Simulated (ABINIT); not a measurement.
# A GW chain in ABINIT: GaP (P6_3mc), part 2 of 3

Wanted: ground state, empty states, screening and self-energy for GaP (P6_3mc).

ABINIT 10.8.3; LDA and many-body steps on it, plane waves. Known limits of the many-body steps: not at the basis limit; no spin-orbit coupling; coarse k mesh.

So far. Step 2 (Ground state): The gap is direct, at Γ.

### 3. Bands along the symmetry lines

Level of this step: DFT, LDA, plane waves, norm-conserving pseudopotentials (ABINIT).

Levels along a band path, at the cheap level, show where the edges lie and whether the meshes to come will hold them.

The input, run.abi:

```
acell 3*1.0 Angstrom
rprim 
  3.841718884622 -0.000000000005 0.000000000000
  -1.920859442307 3.327026148284 0.000000000000
  0.000000000000 0.000000000000 6.332932730000
ntypat 2
znucl 31 15
natom 4
typat 1 1 2 2
xred 
  0.666666666667 0.333333333333 0.500054490000
  0.333333333333 0.666666666667 0.000054490000
  0.666666666667 0.333333333333 0.873945510000
  0.333333333333 0.666666666667 0.373945510000
pp_dirpath "pseudos"
pseudos "Ga.upf, P.upf"
ecut 45
iscf -2
irdden 1
kptopt 0
nkpt 75
kpt 
  0.00000000 0.00000000 0.00000000
  0.06250000 0.00000000 0.00000000
  0.12500000 0.00000000 0.00000000
  0.18750000 0.00000000 0.00000000
  0.25000000 0.00000000 0.00000000
  0.31250000 0.00000000 0.00000000
  0.37500000 0.00000000 0.00000000
  0.43750000 0.00000000 0.00000000
  0.50000000 0.00000000 0.00000000
  0.47916667 0.04166667 0.00000000
  0.45833333 0.08333333 0.00000000
  0.43750000 0.12500000 0.00000000
  0.41666666 0.16666666 0.00000000
  0.39583333 0.20833333 0.00000000
  0.37500000 0.25000000 0.00000000
  0.35416666 0.29166666 0.00000000
  0.33333333 0.33333333 0.00000000
  0.29166666 0.29166666 0.00000000
  0.25000000 0.25000000 0.00000000
  0.20833333 0.20833333 0.00000000
  0.16666666 0.16666666 0.00000000
  0.12500000 0.12500000 0.00000000
  0.08333333 0.08333333 0.00000000
  0.04166667 0.04166667 0.00000000
  0.00000000 0.00000000 0.00000000
  0.00000000 0.00000000 0.06250000
  0.00000000 0.00000000 0.12500000
  0.00000000 0.00000000 0.18750000
  0.00000000 0.00000000 0.25000000
  0.00000000 0.00000000 0.31250000
  0.00000000 0.00000000 0.37500000
  0.00000000 0.00000000 0.43750000
  0.00000000 0.00000000 0.50000000
  0.06250000 0.00000000 0.50000000
  0.12500000 0.00000000 0.50000000
  0.18750000 0.00000000 0.50000000
  0.25000000 0.00000000 0.50000000
  0.31250000 0.00000000 0.50000000
  0.37500000 0.00000000 0.50000000
  0.43750000 0.00000000 0.50000000
  0.50000000 0.00000000 0.50000000
  0.47916667 0.04166667 0.50000000
  0.45833333 0.08333333 0.50000000
  0.43750000 0.12500000 0.50000000
  0.41666666 0.16666666 0.50000000
  0.39583333 0.20833333 0.50000000
  0.37500000 0.25000000 0.50000000
  0.35416666 0.29166666 0.50000000
  0.33333333 0.33333333 0.50000000
  0.29166666 0.29166666 0.50000000
  0.25000000 0.25000000 0.50000000
  0.20833333 0.20833333 0.50000000
  0.16666666 0.16666666 0.50000000
  0.12500000 0.12500000 0.50000000
  0.08333333 0.08333333 0.50000000
  0.04166667 0.04166667 0.50000000
  0.00000000 0.00000000 0.50000000
  0.50000000 0.00000000 0.50000000
  0.50000000 0.00000000 0.43750000
  0.50000000 0.00000000 0.37500000
  0.50000000 0.00000000 0.31250000
  0.50000000 0.00000000 0.25000000
  0.50000000 0.00000000 0.18750000
  0.50000000 0.00000000 0.12500000
  0.50000000 0.00000000 0.06250000
  0.50000000 0.00000000 0.00000000
  0.33333333 0.33333333 0.50000000
  0.33333333 0.33333333 0.43750000
  0.33333333 0.33333333 0.37500000
  0.33333333 0.33333333 0.31250000
  0.33333333 0.33333333 0.25000000
  0.33333333 0.33333333 0.18750000
  0.33333333 0.33333333 0.12500000
  0.33333333 0.33333333 0.06250000
  0.33333333 0.33333333 0.00000000
istwfk *1
nband 33
nbdbuf 2
tolwfr 1e-08
nstep 40
prtwf 0
prtvol 0
indata_prefix "in"
outdata_prefix "out"
tmpdata_prefix "tmp"
```

Command:

```bash
$ OMP_NUM_THREADS=1 mpirun -n 4 abinit run.abi > log
```

Numbers of over 12 decimals in the logs are rounded to 6 here.

The log of the run:

```text
.Version 10.8.3 of ABINIT. v10.8.2 released Aug 2026.

 Symmetries : space group P6_3 m c (#186); Bravais hP (primitive hexag.)
[... echo of the input left out ...]
== DATASET  1 ==================================================================
-   mpi_nproc: 4, omp_nthreads: 1 (-1 if OMP is not activated)

--- !DatasetInfo
iteration_state: {dtset: 1, }
dimensions: {natom: 4, nkpt: 75, mband: 33, nsppol: 1, nspinor: 1, nspden: 1, mpw: 7911, }
cutoff_energies: {ecut:  45.0, pawecutdg:  -1.0, }
electrons: {nelect:   5.20000000E+01, charge:   0.00000000E+00, occopt:   1.00000000E+00, tsmear:   1.00000000E-02, }

 Real(R)+Recip(G) space primitive vectors, cartesian coordinates (Bohr,Bohr^-1):
 R(1)=  7.2597965  0.0000000  0.0000000  G(1)=  0.1377449  0.0795271  0.0000000
 R(2)= -3.6298983  6.2871682  0.0000000  G(2)=  0.0000000  0.1590541  0.0000000
 R(3)=  0.0000000  0.0000000 11.9675084  G(3)=  0.0000000  0.0000000  0.0835596
 Unit cell volume ucvol=  5.4623972E+02 bohr^3
 Angles (23,13,12)=  9.00000000E+01  9.00000000E+01  1.20000000E+02 degrees

 getcut: wavevector=  0.0000  0.0000  0.0000  ngfft=  45  45  75
         ecut(hartree)=     45.000   => boxcut(ratio)=   2.00704

--- Pseudopotential description ------------------------------------------------
- Ga Generated using ONCVPSP code by D. R. Hamann
- 31.00000  21.00000  180309                  znucl, zion, pspdat
12 -1012 2 -1 1858                            pspcod,pspxc,lmax,lloc,mmax
     nproj     2     2     2
  pspatm : epsatm=   21.89818218
         --- l  ekb(1:nproj) -->
             0    4.942386   -1.222782
             1   -5.724586   -1.365263
             2  -10.663097   -3.851155
 pspatm: atomic psp has been read  and splines computed

- P Generated using ONCVPSP code by D. R. Hamann
- 15.00000   5.00000  180309                  znucl, zion, pspdat
12 -1012 2 -1 1298                            pspcod,pspxc,lmax,lloc,mmax
     nproj     2     2     2
  pspatm : epsatm=    7.03163270
         --- l  ekb(1:nproj) -->
[...]
pspatm: atomic psp has been read  and splines computed

--------------------------------------------------------------------------------

================================================================================
 prteigrs : about to open file out_EIG
 Non-SCF case, kpt    1 (  0.00000  0.00000  0.00000), residuals and eigenvalues=
  3.25E-09  5.51E-09  3.92E-09  5.07E-09  2.17E-09  4.45E-09  1.58E-09  3.31E-09
  6.84E-09  8.01E-09  7.22E-09  9.75E-09  3.01E-09  8.00E-09  9.32E-09  8.19E-09
  3.76E-09  3.63E-09  9.34E-09  4.97E-09  6.63E-09  3.12E-09  9.27E-09  3.77E-09
[...]
2.29E-07
 -5.0602E+00 -5.0602E+00 -3.2649E+00 -3.2649E+00 -3.2648E+00 -3.2648E+00
 -3.2648E+00 -3.2648E+00 -3.5645E-01 -3.5352E-01 -3.5338E-01 -3.5338E-01
 -3.5287E-01 -3.5287E-01 -3.5042E-01 -3.5042E-01 -3.4976E-01 -3.4976E-01
[...]
1.12E-06
[...]
Non-SCF case, kpt   74 (  0.33333  0.33333  0.06250), residuals and eigenvalues=
[...]
Non-SCF case, kpt   75 (  0.33333  0.33333  0.00000), residuals and eigenvalues=
[...]
-1.7363E-01 -1.7363E-01 -3.8493E-02 -3.8493E-02  1.5784E-02  7.3988E-02
  7.3988E-02  8.3311E-02  2.6618E-01  3.6928E-01  3.6928E-01  4.3537E-01
[...]
--- !ResultsGS
iteration_state: {dtset: 1, }
comment   : Summary of ground state results
lattice_vectors:
- [  7.2597965,  -0.0000000,   0.0000000, ]
- [ -3.6298983,   6.2871682,   0.0000000, ]
- [  0.0000000,   0.0000000,  11.9675084, ]
lattice_lengths: [   7.25980,    7.25980,   11.96751, ]
lattice_angles: [ 90.000,  90.000, 120.000, ] # degrees, (23, 13, 12)
lattice_volume:   5.4623972E+02
convergence: {deltae:  0.000E+00, res2:  0.000E+00, residm:  9.998E-09, diffor:  0.000E+00, }
etotal    :  -5.09847610E+02
entropy   :   0.00000000E+00
fermie    :   1.90282554E-01
cartesian_stress_tensor: null
pressure_GPa: null
xred      :
- [  6.6667E-01,   3.3333E-01,   5.0005E-01, Ga]
- [  3.3333E-01,   6.6667E-01,   5.4490E-05, Ga]
- [  6.6667E-01,   3.3333E-01,   8.7395E-01,  P]
- [  3.3333E-01,   6.6667E-01,   3.7395E-01,  P]
cartesian_forces: null
force_length_stats: {min: null, max: null, mean: null, }

 Integrated electronic density in atomic spheres:
 ------------------------------------------------
 Atom  Sphere_radius  Integrated_density
[...]
================================================================================

 ----iterations are completed or convergence reached----

 Mean square residual over all n,k,spin=   52.131E-10; max=  99.977E-10
 reduced coordinates (array xred) for    4 atoms
[...]
0.666666666667      0.333333333333      0.873945510000
       0.333333333333      0.666666666667      0.373945510000

 cartesian coordinates (angstrom) at end:
    1      1.920859     1.109009     3.166811
    2      2.67e-12     2.218017     0.000345082
    3      1.920859     1.109009     5.534638
    4      2.67e-12     2.218017     2.368172
 length scales=  1.889726125908  1.889726125908  1.889726125908 bohr
              =  1.000000000000  1.000000000000  1.000000000000 angstroms
 prteigrs : about to open file out_EIG
 Eigenvalues (hartree) for nkpt=  75  k points:
 kpt#   1, nband= 33, wtk=  1.00000, kpt=  0.0000  0.0000  0.0000 (reduced coord)
[...]
kpt#   2, nband= 33, wtk=  1.00000, kpt=  0.0625  0.0000  0.0000 (reduced coord)
[...]
kpt#   3, nband= 33, wtk=  1.00000, kpt=  0.1250  0.0000  0.0000 (reduced coord)
[...]
kpt#  74, nband= 33, wtk=  1.00000, kpt=  0.3333  0.3333  0.0625 (reduced coord)
[...]
0.46604
 kpt#  75, nband= 33, wtk=  1.00000, kpt=  0.3333  0.3333  0.0000 (reduced coord)
[...]
-0.35041   -0.34979   -0.17363   -0.17363   -0.03849   -0.03849    0.01578    0.07399
   0.07399    0.08331    0.26618    0.36928    0.36928    0.43537    0.44014    0.44014
   0.45378

== END DATASET(S) ==============================================================
================================================================================

 -outvars: echo values of variables after computation  --------
            nband          33
             nkpt          75
          spgroup         186
 [... the other variables as echoed above ...]

 Calculation completed.
```

The job ended after 2.3 min (4 MPI ranks of Intel Xeon Platinum 8488C (Sapphire Rapids), shared host; peak memory 0.63 GiB).

This step gave:

| Quantity | Value |
| --- | --- |
| gap | 1.189 eV |
| k of the valence top | 0, 0, 0 |
| k of the conduction bottom | 0, 0, 0 |
| least direct gap | 1.189 eV |

The gap is 1.189 eV, as in the run before at this level.

The electronic bands at the labelled points (eV, zero at the top of the highest filled band):

| point | band 23 | band 24 | band 25 | band 26 | band 27 | band 28 | band 29 | band 30 |
| --- | --- | --- | --- | --- | --- | --- | --- | --- |
| Γ | -1.26 | -0.19 | 0.00 | 0.00 | 1.19 | 1.61 | 3.55 | 3.55 |
| halfway | -3.21 | -2.16 | -1.07 | -0.68 | 1.87 | 2.90 | 4.19 | 4.50 |
| M | -4.25 | -2.78 | -2.52 | -1.22 | 1.37 | 2.72 | 3.68 | 4.55 |
| halfway | -4.29 | -3.50 | -2.64 | -2.21 | 2.67 | 3.05 | 4.01 | 5.33 |
| K | -4.75 | -3.16 | -3.16 | -2.91 | 2.07 | 4.87 | 4.87 | 6.67 |
| halfway | -3.70 | -2.88 | -1.31 | -1.22 | 3.14 | 3.17 | 3.89 | 4.10 |
| Γ | -1.26 | -0.19 | 0.00 | 0.00 | 1.19 | 1.61 | 3.55 | 3.55 |
| halfway | -1.11 | -1.11 | -0.23 | -0.23 | 1.39 | 2.51 | 3.76 | 3.76 |
| A | -0.71 | -0.71 | -0.71 | -0.71 | 1.96 | 1.96 | 4.33 | 4.33 |
| halfway | -2.49 | -2.49 | -1.54 | -1.54 | 2.30 | 2.30 | 4.29 | 4.29 |
| L | -2.21 | -2.21 | -2.13 | -2.13 | 1.52 | 1.52 | 2.92 | 2.92 |
| halfway | -3.31 | -3.31 | -1.89 | -1.89 | 2.16 | 2.16 | 3.98 | 3.98 |
| H | -4.02 | -4.02 | -1.76 | -1.76 | 2.34 | 2.34 | 4.67 | 4.67 |
| halfway | -2.42 | -2.42 | -2.22 | -2.22 | 3.05 | 3.05 | 4.26 | 4.26 |
| A | -0.71 | -0.71 | -0.71 | -0.71 | 1.96 | 1.96 | 4.33 | 4.33 |
| jump to L | -2.21 | -2.21 | -2.13 | -2.13 | 1.52 | 1.52 | 2.92 | 2.92 |
| halfway | -3.54 | -2.60 | -2.01 | -1.53 | 1.55 | 1.63 | 3.66 | 4.28 |
| M | -4.25 | -2.78 | -2.52 | -1.22 | 1.37 | 2.72 | 3.68 | 4.55 |
| jump to H | -4.02 | -4.02 | -1.76 | -1.76 | 2.34 | 2.34 | 4.67 | 4.67 |
| halfway | -4.56 | -3.31 | -2.51 | -2.51 | 2.85 | 3.51 | 3.51 | 6.23 |
| K | -4.75 | -3.16 | -3.16 | -2.91 | 2.07 | 4.87 | 4.87 | 6.67 |

### 4. Empty states on the mesh, 3×3×2 mesh, 106 bands

The sums over transitions need many empty states on a uniform mesh; this step solves for them.

The input, run.abi:

```
acell 3*1.0 Angstrom
rprim 
  3.841718884622 -0.000000000005 0.000000000000
  -1.920859442307 3.327026148284 0.000000000000
  0.000000000000 0.000000000000 6.332932730000
ntypat 2
znucl 31 15
natom 4
typat 1 1 2 2
xred 
  0.666666666667 0.333333333333 0.500054490000
  0.333333333333 0.666666666667 0.000054490000
  0.666666666667 0.333333333333 0.873945510000
  0.333333333333 0.666666666667 0.373945510000
pp_dirpath "pseudos"
pseudos "Ga.upf, P.upf"
ecut 45
ngkpt 3 3 2
nshiftk 1
shiftk 0 0 0
kptopt 1
chksymbreak 0
iscf -2
irdden 1
istwfk *1
nband 106
nbdbuf 8
tolwfr 1e-09
nstep 60
prtvol 0
indata_prefix "in"
outdata_prefix "out"
tmpdata_prefix "tmp"
```

The log of the run:

```text
.Version 10.8.3 of ABINIT. v10.8.2 released Aug 2026.

 Symmetries : space group P6_3 m c (#186); Bravais hP (primitive hexag.)
[... echo of the input left out ...]
== DATASET  1 ==================================================================
-   mpi_nproc: 4, omp_nthreads: 1 (-1 if OMP is not activated)

--- !DatasetInfo
iteration_state: {dtset: 1, }
dimensions: {natom: 4, nkpt: 6, mband: 106, nsppol: 1, nspinor: 1, nspden: 1, mpw: 7893, }
cutoff_energies: {ecut:  45.0, pawecutdg:  -1.0, }
electrons: {nelect:   5.20000000E+01, charge:   0.00000000E+00, occopt:   1.00000000E+00, tsmear:   1.00000000E-02, }

 Real(R)+Recip(G) space primitive vectors, cartesian coordinates (Bohr,Bohr^-1):
 R(1)=  7.2597965  0.0000000  0.0000000  G(1)=  0.1377449  0.0795271  0.0000000
 R(2)= -3.6298983  6.2871682  0.0000000  G(2)=  0.0000000  0.1590541  0.0000000
 R(3)=  0.0000000  0.0000000 11.9675084  G(3)=  0.0000000  0.0000000  0.0835596
 Unit cell volume ucvol=  5.4623972E+02 bohr^3
 Angles (23,13,12)=  9.00000000E+01  9.00000000E+01  1.20000000E+02 degrees

 getcut: wavevector=  0.0000  0.0000  0.0000  ngfft=  45  45  75
         ecut(hartree)=     45.000   => boxcut(ratio)=   2.00704

--- Pseudopotential description ------------------------------------------------
- Ga Generated using ONCVPSP code by D. R. Hamann
- 31.00000  21.00000  180309                  znucl, zion, pspdat
12 -1012 2 -1 1858                            pspcod,pspxc,lmax,lloc,mmax
     nproj     2     2     2
  pspatm : epsatm=   21.89818218
         --- l  ekb(1:nproj) -->
             0    4.942386   -1.222782
             1   -5.724586   -1.365263
             2  -10.663097   -3.851155
 pspatm: atomic psp has been read  and splines computed

- P Generated using ONCVPSP code by D. R. Hamann
- 15.00000   5.00000  180309                  znucl, zion, pspdat
12 -1012 2 -1 1298                            pspcod,pspxc,lmax,lloc,mmax
     nproj     2     2     2
  pspatm : epsatm=    7.03163270
         --- l  ekb(1:nproj) -->
[...]
pspatm: atomic psp has been read  and splines computed

--------------------------------------------------------------------------------

================================================================================
 prteigrs : about to open file out_EIG
 Non-SCF case, kpt    1 (  0.00000  0.00000  0.00000), residuals and eigenvalues=
  2.82E-10  9.73E-10  5.85E-10  6.09E-10  4.98E-10  6.29E-10  5.79E-10  4.42E-10
  3.92E-10  1.97E-10  2.33E-10  2.49E-10  2.32E-10  3.18E-10  2.39E-10  2.95E-10
  2.33E-10  3.16E-10  6.75E-10  3.98E-10  1.59E-10  1.52E-10  4.78E-10  8.90E-10
[...]
1.07E-05  3.12E-04
 -5.0602E+00 -5.0602E+00 -3.2649E+00 -3.2649E+00 -3.2648E+00 -3.2648E+00
 -3.2648E+00 -3.2648E+00 -3.5645E-01 -3.5352E-01 -3.5338E-01 -3.5338E-01
 -3.5287E-01 -3.5287E-01 -3.5042E-01 -3.5042E-01 -3.4976E-01 -3.4976E-01
[...]
1.7577E+00  1.7577E+00  1.8015E+00  1.8015E+00  1.8183E+00  1.8183E+00
  1.8204E+00  1.8287E+00  1.8494E+00  1.8502E+00  1.8502E+00  1.8516E+00
  1.8687E+00  1.8920E+00  1.8920E+00  1.8948E+00
 prteigrs : prtvol=0 or 1, do not print more k-points.

--- !ResultsGS
iteration_state: {dtset: 1, }
comment   : Summary of ground state results
lattice_vectors:
- [  7.2597965,  -0.0000000,   0.0000000, ]
- [ -3.6298983,   6.2871682,   0.0000000, ]
- [  0.0000000,   0.0000000,  11.9675084, ]
lattice_lengths: [   7.25980,    7.25980,   11.96751, ]
lattice_angles: [ 90.000,  90.000, 120.000, ] # degrees, (23, 13, 12)
lattice_volume:   5.4623972E+02
convergence: {deltae:  0.000E+00, res2:  0.000E+00, residm:  9.993E-10, diffor:  0.000E+00, }
etotal    :  -5.09847610E+02
entropy   :   0.00000000E+00
fermie    :   1.90282554E-01
cartesian_stress_tensor: null
pressure_GPa: null
xred      :
- [  6.6667E-01,   3.3333E-01,   5.0005E-01, Ga]
- [  3.3333E-01,   6.6667E-01,   5.4490E-05, Ga]
- [  6.6667E-01,   3.3333E-01,   8.7395E-01,  P]
- [  3.3333E-01,   6.6667E-01,   3.7395E-01,  P]
cartesian_forces: null
force_length_stats: {min: null, max: null, mean: null, }

 Integrated electronic density in atomic spheres:
 ------------------------------------------------
 Atom  Sphere_radius  Integrated_density
[...]
================================================================================

 ----iterations are completed or convergence reached----

 Mean square residual over all n,k,spin=   47.096E-11; max=  99.925E-11
 reduced coordinates (array xred) for    4 atoms
[...]
0.666666666667      0.333333333333      0.873945510000
       0.333333333333      0.666666666667      0.373945510000

 cartesian coordinates (angstrom) at end:
    1      1.920859     1.109009     3.166811
    2      2.67e-12     2.218017     0.000345082
    3      1.920859     1.109009     5.534638
    4      2.67e-12     2.218017     2.368172
 length scales=  1.889726125908  1.889726125908  1.889726125908 bohr
              =  1.000000000000  1.000000000000  1.000000000000 angstroms
 prteigrs : about to open file out_EIG
 Eigenvalues (hartree) for nkpt=   6  k points:
 kpt#   1, nband=106, wtk=  0.05556, kpt=  0.0000  0.0000  0.0000 (reduced coord)
[...]
1.71675    1.75435    1.75775    1.75775    1.80155    1.80155    1.81827    1.81827
   1.82036    1.82870    1.84942    1.85022    1.85022    1.85163    1.86872    1.89196
   1.89201    1.89482
 prteigrs : prtvol=0 or 1, do not print more k-points.

== END DATASET(S) ==============================================================
================================================================================

 -outvars: echo values of variables after computation  --------
            nband         106
             nkpt           6
          spgroup         186
 [... the other variables as echoed above ...]

 Calculation completed.
```

The job ended after 68 s (4 MPI ranks; peak memory 0.42 GiB).

Numbers from this step:

```yaml
gap: 1.189 eV
k_of_the_valence_top: 0, 0, 0
k_of_the_conduction_bottom: 0, 0, 0
least_direct_gap: 1.189 eV
k_points_computed: 6
lowest_point_of_the_top_converged_band_above_the_valence_top: 44.49 eV
```

On this mesh the gap is 1.189 eV.

(Continued in part 3 of 3.)

[Paths, hosts, dates, memory and timing lines, banners, echoed tables and standing remarks are left out of the program output.]

[Logs are printed without paths, hosts, clocks, repeated set-up lines and the standing remarks that a program may print on its own settings, such as how far it seeks lower states.]

[Runs of the session that timed out or met a known fault of the program may be left out.]

[Hosts, paths, dates, database ids (printed as entryN), source tags and the programs' standing remarks are cut or masked in the printed files.]

[G0W0 gaps are taken among the corrected bands and points alone; a level outside them can change the order at an edge.]

[Where the unnamed code stands beside ABINIT at settings called matched, ABINIT's density can come from a denser mesh and the files from another edition; pairs whose starting gaps differed by over 0.03 eV were left out, so agreement reads better than it is.]
